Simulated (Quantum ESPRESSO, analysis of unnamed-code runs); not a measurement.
# A hop of H in Ge3N4 (P6_3/m), charge +1 (Quantum ESPRESSO), part 2 of 3

Aim: the barrier of one jump in Ge3N4 (P6_3/m) at charge +1: H transfer from N to N. The model is a cell of 56 host atoms with 1 H put in; H is the atom that moves.

Quantum ESPRESSO 7.5; Quantum ESPRESSO plane-wave DFT, PBEsol, GBRV 1.5 PBEsol potentials; nudged elastic band between two relaxed defect structures at fixed charge in a uniform background.

So far: The starting structure; Relaxation of the start point, charge +1.

### Step 3. Relaxation of the end point, charge +1

Level of this step: Quantum ESPRESSO plane-wave DFT, PBEsol, GBRV 1.5 PBEsol potentials; relaxation of all atoms of a defect supercell at fixed charge in a uniform background (Quantum ESPRESSO).

The end point is relaxed in the same cell and settings, so that the two energies compare. Atoms more than 3.2 Å from the middle of the hop start where the first relaxation left them, the nearer ones on or close to their ideal places, with small random displacements.

Input file pw.in:

```
&CONTROL
  calculation = 'relax'
  prefix = 'pwscf'
  outdir = './tmp'
  pseudo_dir = './pseudo'
  tprnfor = .true.
  disk_io = 'low'
  nstep = 70
  forc_conv_thr = 0.00078
  etot_conv_thr = 0.0001
/
&SYSTEM
  ibrav = 0
  nat = 57
  ntyp = 3
  ecutwfc = 40
  ecutrho = 324
  nbnd = 252
  occupations = 'fixed'
  tot_charge = 1
  nosym = .true.
/
&ELECTRONS
  conv_thr = 6d-08
  electron_maxstep = 100
  mixing_beta = 0.5
/
&IONS
  ion_dynamics = 'bfgs'
/
ATOMIC_SPECIES
Ge    72.6300 ge_pbesol_v1.4.uspp.F.UPF
N     14.0070 n_pbesol_v1.2.uspp.F.UPF
H      1.0080 h_pbesol_v1.4.uspp.F.UPF
CELL_PARAMETERS angstrom
   8.0564825083    0.0000000000    0.0000000000
  -4.0282412042    6.9771185142    0.0000000000
   0.0000000000    0.0000000000   12.3376563765
ATOMIC_POSITIONS crystal
Ge     0.8246792760    0.2313340655    0.1876836145
Ge     0.5934368848    0.8253224380    0.0632011083
[... 16 atom lines left out ...]
Ge     0.4077755615    0.1693837545    0.4372903092
[... 3 atom lines left out ...]
N      0.6688385992    0.9740336839    0.4368089482
[... 2 atom lines left out ...]
N      0.0264833516    0.6946467467    0.4373041962
[... 3 atom lines left out ...]
Ge     0.5923528927    0.8299935154    0.5619341351
[... 2 atom lines left out ...]
Ge     0.4077381362    0.1707956156    0.6874206596
Ge     0.1684602733    0.7632069961    0.5626161808
[... 1 atom line left out ...]
N      0.3323784594    0.6670968360    0.5623812069
N      0.6706822653    0.9750763828    0.6870436146
[... 2 atom lines left out ...]
N      0.0244347805    0.6947741087    0.6877371036
N      0.3304569207    0.0267665576    0.5630131021
[... 8 atom lines left out ...]
N      0.3351603942    0.6678625949    0.8003587624
[... 6 atom lines left out ...]
H      0.3304531579    0.9001932552    0.5622048566
K_POINTS gamma
```

Run with:

```sh
> OMP_NUM_THREADS=1 mpirun -n 4 pw.x -in pw.in > pw.out
```

Log:

```text
[shortened: banners, details of potentials and solvers, and blank lines are left out]
[banner, memory and clock lines left out]
     gamma-point specific algorithms are used
     one sub-group per band group will be used
     bravais-lattice index     =            0
     lattice parameter (alat)  =      15.2245  a.u.
     unit-cell volume          =    4680.0537 (a.u.)^3
     number of atoms/cell      =           57
     number of atomic types    =            3
     number of electrons       =       496.00
     number of Kohn-Sham states=          252
     kinetic-energy cutoff     =      40.0000  Ry
     charge density cutoff     =     324.0000  Ry
     scf convergence threshold =      6.0E-08
     mixing beta               =       0.5000
     number of iterations used =            8  plain     mixing
     energy convergence thresh.=      1.0E-04
     force convergence thresh. =      7.8E-04
     Exchange-correlation= SLA  PW   PSX  PSC
                           (   1   4  10   8   0   0   0)
     nstep                     =           70
     crystal axes: (cart. coord. in units of alat)
               a(1) = (   1.000000   0.000000   0.000000 )
               a(2) = (  -0.500000   0.866025   0.000000 )
               a(3) = (   0.000000   0.000000   1.531395 )
     PseudoPot. # 1 for Ge read from file:
     ge_pbesol_v1.4.uspp.F.UPF
     Pseudo is Ultrasoft + core correction, Zval = 14.0
[...]
PseudoPot. # 2 for N  read from file:
     n_pbesol_v1.2.uspp.F.UPF
     Pseudo is Ultrasoft + core correction, Zval =  5.0
     PseudoPot. # 3 for H  read from file:
     h_pbesol_v1.4.uspp.F.UPF
     Pseudo is Ultrasoft, Zval =  1.0
     atomic species   valence    mass     pseudopotential
     Ge               14.00    72.63000     Ge( 1.00)
     N                 5.00    14.00700     N ( 1.00)
     H                 1.00     1.00800     H ( 1.00)
     No symmetry found
     site n.     atom                  positions (alat units)
         1        Ge     tau(   1) = (   0.7090122   0.2003412   0.2874177  )
         2        Ge     tau(   2) = (   0.1807757   0.7147502   0.0967859  )
         3        Ge     tau(   3) = (   0.0289316   0.3527287   0.0949510  )
         4        Ge     tau(   4) = (   0.4704219   0.5152430   0.2864599  )
         5        Ge     tau(   5) = (   0.3171905   0.1519236   0.2860977  )
         6        Ge     tau(   6) = (  -0.2103243   0.6655312   0.0971751  )
         7        N      tau(   7) = (   0.4990423   0.2898306   0.2878732  )
         8        N      tau(   8) = (  -0.0010856   0.5785974   0.0916978  )
[...]
number of k points=     1
                       cart. coord. in units 2pi/alat
        k(    1) = (   0.0000000   0.0000000   0.0000000), wk =   2.0000000
     Dense  grid:   230557 G-vectors     FFT dimensions: (  90,  90, 135)
     Smooth grid:    79898 G-vectors     FFT dimensions: (  64,  64,  96)
     Check: negative core charge=   -0.000001
     starting charge     496.9803, renormalised to     496.0000
     Self-consistent Calculation
     iteration #  1     ecut=    40.00 Ry     beta= 0.50
     total energy              =   -5756.72747238 Ry
     estimated scf accuracy    <      15.41445183 Ry
     iteration #  2     ecut=    40.00 Ry     beta= 0.50
     total energy              =   -5761.29306379 Ry
     estimated scf accuracy    <       1.74969466 Ry
     iteration #  3     ecut=    40.00 Ry     beta= 0.50
     total energy              =   -5761.43095623 Ry
     estimated scf accuracy    <       0.16515245 Ry
[...]
[... 196 further cycles ...]
[...]
estimated scf accuracy    <       0.00000042 Ry
     iteration #  4     ecut=    40.00 Ry     beta= 0.50
     total energy              =   -5761.87563971 Ry
     estimated scf accuracy    <       0.00000004 Ry
     iteration #  5     ecut=    40.00 Ry     beta= 0.50
     total energy              =   -5761.87563971 Ry
     estimated scf accuracy    <       0.00000001 Ry
     iteration #  6     ecut=    40.00 Ry     beta= 0.50
     End of self-consistent calculation
          k = 0.0000 0.0000 0.0000 (  9990 PWs)   bands (ev):
   -16.0894 -16.0435 -16.0373 -16.0366 -16.0343 -16.0233 -16.0090 -16.0066
   -16.0012 -15.9312 -15.9053 -15.8953 -15.8878 -15.8823 -15.8736 -15.8255
   -15.8074 -15.7977 -15.7861 -15.7648 -15.7513 -15.7398 -15.7276 -15.7225
   -15.7165 -15.7088 -15.7023 -15.6983 -15.6951 -15.6743 -15.6703 -15.6668
   -15.6650 -15.6564 -15.6501 -15.6487 -15.6458 -15.6426 -15.6407 -15.6326
   -15.6255 -15.6245 -15.6191 -15.6172 -15.6166 -15.6096 -15.6093 -15.6068
   -15.6040 -15.5877 -15.5836 -15.5826 -15.5814 -15.5769 -15.5736 -15.5678
   -15.5669 -15.5602 -15.5596 -15.5561 -15.5538 -15.5532 -15.5462 -15.5447
[...]
highest occupied, lowest unoccupied level (ev):     8.7790   10.8037
!    total energy              =   -5761.87563972 Ry
     estimated scf accuracy    <          3.9E-10 Ry
     The total energy is the sum of the following terms:
     one-electron contribution =   -3491.70752785 Ry
     hartree contribution      =    2176.85991671 Ry
     xc contribution           =   -1558.86156008 Ry
     ewald contribution        =   -2888.16646849 Ry
     convergence has been achieved in   6 iterations
     Forces acting on atoms (cartesian axes, Ry/au):
     atom    1 type  1   force =     0.00000801    0.00003871    0.00008834
     atom    2 type  1   force =    -0.00002895   -0.00013246   -0.00002479
     atom    3 type  1   force =     0.00009977   -0.00008944    0.00000247
     atom    4 type  1   force =     0.00004709    0.00003817   -0.00000820
     atom    5 type  1   force =     0.00015254    0.00003696   -0.00005112
     atom    6 type  1   force =    -0.00009463    0.00000279   -0.00000482
     atom    7 type  2   force =     0.00005378    0.00008307   -0.00018243
     atom    8 type  2   force =    -0.00007206   -0.00009841    0.00003740
[...]
Total force =     0.001902     Total SCF correction =     0.000071
     Energy error            =      8.4E-06 Ry
     Gradient error          =      8.0E-04 Ry/Bohr
     number of scf cycles    =  28
     number of bfgs steps    =  27
     energy             old  =   -5761.8756313282 Ry
     energy             new  =   -5761.8756397150 Ry
     CASE: energy            _new < energy            _old
     new trust radius        =       0.0023522029 bohr
     new conv_thr            =       0.0000000006 Ry
ATOMIC_POSITIONS (crystal)
Ge               0.8224279724        0.2302005264        0.1869034252
Ge               0.5904840781        0.8248188315        0.0623914592
Ge               0.2285105839        0.4035807568        0.0623758614
Ge               0.7640378643        0.5927277086        0.1870668995
Ge               0.4032055652        0.1718362723        0.1856872938
Ge               0.1692721963        0.7645095127        0.0623857541
N                0.6633526336        0.3319964910        0.1874905287
N                0.3296065731        0.6643036318        0.0623461018
[...]
Check: negative core charge=   -0.000001
     Self-consistent Calculation
     iteration #  1     ecut=    40.00 Ry     beta= 0.50
     total energy              =   -5761.87564475 Ry
     estimated scf accuracy    <       0.00000544 Ry
     iteration #  2     ecut=    40.00 Ry     beta= 0.50
     total energy              =   -5761.87564525 Ry
     estimated scf accuracy    <       0.00000049 Ry
     iteration #  3     ecut=    40.00 Ry     beta= 0.50
     total energy              =   -5761.87564534 Ry
     estimated scf accuracy    <       0.00000014 Ry
     iteration #  4     ecut=    40.00 Ry     beta= 0.50
     total energy              =   -5761.87564536 Ry
     estimated scf accuracy    <       0.00000002 Ry
     iteration #  5     ecut=    40.00 Ry     beta= 0.50
     total energy              =   -5761.87564536 Ry
     estimated scf accuracy    <          4.2E-09 Ry
     iteration #  6     ecut=    40.00 Ry     beta= 0.50
     End of self-consistent calculation
          k = 0.0000 0.0000 0.0000 (  9990 PWs)   bands (ev):
   -16.0886 -16.0426 -16.0367 -16.0360 -16.0334 -16.0225 -16.0082 -16.0057
   -16.0005 -15.9306 -15.9049 -15.8946 -15.8871 -15.8815 -15.8728 -15.8257
   -15.8074 -15.7981 -15.7861 -15.7645 -15.7514 -15.7400 -15.7277 -15.7227
   -15.7166 -15.7088 -15.7024 -15.6984 -15.6952 -15.6745 -15.6704 -15.6668
   -15.6652 -15.6566 -15.6501 -15.6487 -15.6459 -15.6427 -15.6407 -15.6327
   -15.6255 -15.6246 -15.6192 -15.6172 -15.6168 -15.6097 -15.6094 -15.6069
   -15.6041 -15.5877 -15.5836 -15.5827 -15.5816 -15.5770 -15.5737 -15.5679
   -15.5670 -15.5604 -15.5597 -15.5562 -15.5539 -15.5533 -15.5463 -15.5449
[...]
highest occupied, lowest unoccupied level (ev):     8.7790   10.8037
!    total energy              =   -5761.87564536 Ry
     estimated scf accuracy    <          2.2E-10 Ry
     The total energy is the sum of the following terms:
     one-electron contribution =   -3491.67769669 Ry
     hartree contribution      =    2176.84518041 Ry
     xc contribution           =   -1558.86085539 Ry
     ewald contribution        =   -2888.18227370 Ry
     convergence has been achieved in   6 iterations
     Forces acting on atoms (cartesian axes, Ry/au):
     atom    1 type  1   force =    -0.00000044    0.00000261   -0.00007520
     atom    2 type  1   force =    -0.00005969   -0.00010605   -0.00000016
     atom    3 type  1   force =     0.00002527   -0.00005289    0.00001627
     atom    4 type  1   force =     0.00002699    0.00007813   -0.00009030
     atom    5 type  1   force =     0.00012531    0.00004546   -0.00001483
     atom    6 type  1   force =     0.00002316    0.00000511    0.00000547
     atom    7 type  2   force =     0.00006218    0.00007106   -0.00018909
     atom    8 type  2   force =     0.00002314   -0.00011160    0.00002210
[...]
Total force =     0.001711     Total SCF correction =     0.000067
     Energy error            =      5.6E-06 Ry
     Gradient error          =      7.4E-04 Ry/Bohr
     bfgs converged in  29 scf cycles and  28 bfgs steps
     (criteria: energy <  1.0E-04 Ry, force <  7.8E-04 Ry/Bohr)
     End of BFGS Geometry Optimization
     Final energy             =   -5761.8756453631 Ry
Begin final coordinates
ATOMIC_POSITIONS (crystal)
Ge               0.8224279724        0.2302005264        0.1869034252
Ge               0.5904840781        0.8248188315        0.0623914592
Ge               0.2285105839        0.4035807568        0.0623758614
Ge               0.7640378643        0.5927277086        0.1870668995
Ge               0.4032055652        0.1718362723        0.1856872938
Ge               0.1692721963        0.7645095127        0.0623857541
N                0.6633526336        0.3319964910        0.1874905287
N                0.3296065731        0.6643036318        0.0623461018
[...]
End final coordinates
```

Step by step (22 of 29):

```
step  energy less that of the first step (eV)
   0                                   0.0000
   1                                  -3.7503
   3                                  -4.6832
   4                                  -4.9138
   5                                  -5.1295
   7                                  -5.3823
   8                                  -5.4382
   9                                  -5.4731
  11                                  -5.5319
  12                                  -5.5477
  13                                  -5.5617
  15                                  -5.5796
  16                                  -5.5832
  17                                  -5.5853
  19                                  -5.5882
  20                                  -5.5894
  21                                  -5.5902
  23                                  -5.5911
  24                                  -5.5914
  25                                  -5.5916
  27                                  -5.5919
  28                                  -5.5920
```

The atoms that moved most (Å):

```
atom      dx      dy      dz  length
 H57   0.708   0.888   0.001   1.136
 N41   0.176   0.007  -0.008   0.176
 N28  -0.073  -0.124   0.016   0.145
 N50  -0.026  -0.031   0.115   0.122
Ge19  -0.049   0.065  -0.084   0.117
Ge30   0.086  -0.073   0.006   0.113
Ge33  -0.043   0.055   0.084   0.109
 N42  -0.068  -0.076  -0.006   0.102
```

Neighbours of H57 at the end:

```
atom  distance (Å)
 N41         1.042
Ge30         2.289
Ge19         2.290
Ge33         2.291
 N23         2.322
 N37         2.325
Ge34         2.398
 N36         2.556
```

This step gave:

* highest filled level: 8.779 eV
* lowest empty level: 10.80 eV
* r.m.s. move of the farther half of the atoms: 0.03209 Å
* largest move from the ideal geometry of this structure, a common shift of the far atoms taken out: 1.160 Å

The relaxation gained 5.592 eV and ended with a largest force component of 0.019 eV/Å. The end lies 0.542 eV above the start.

(Part 2 of 3 ends here.)

[Logs are printed without paths, hosts, clocks, repeated set-up lines and the standing remarks that a program may print on its own settings, such as how far it seeks lower states.]

[Hosts, paths, dates, database ids (printed as entryN), source tags and the programs' standing remarks are cut or masked in the printed files.]
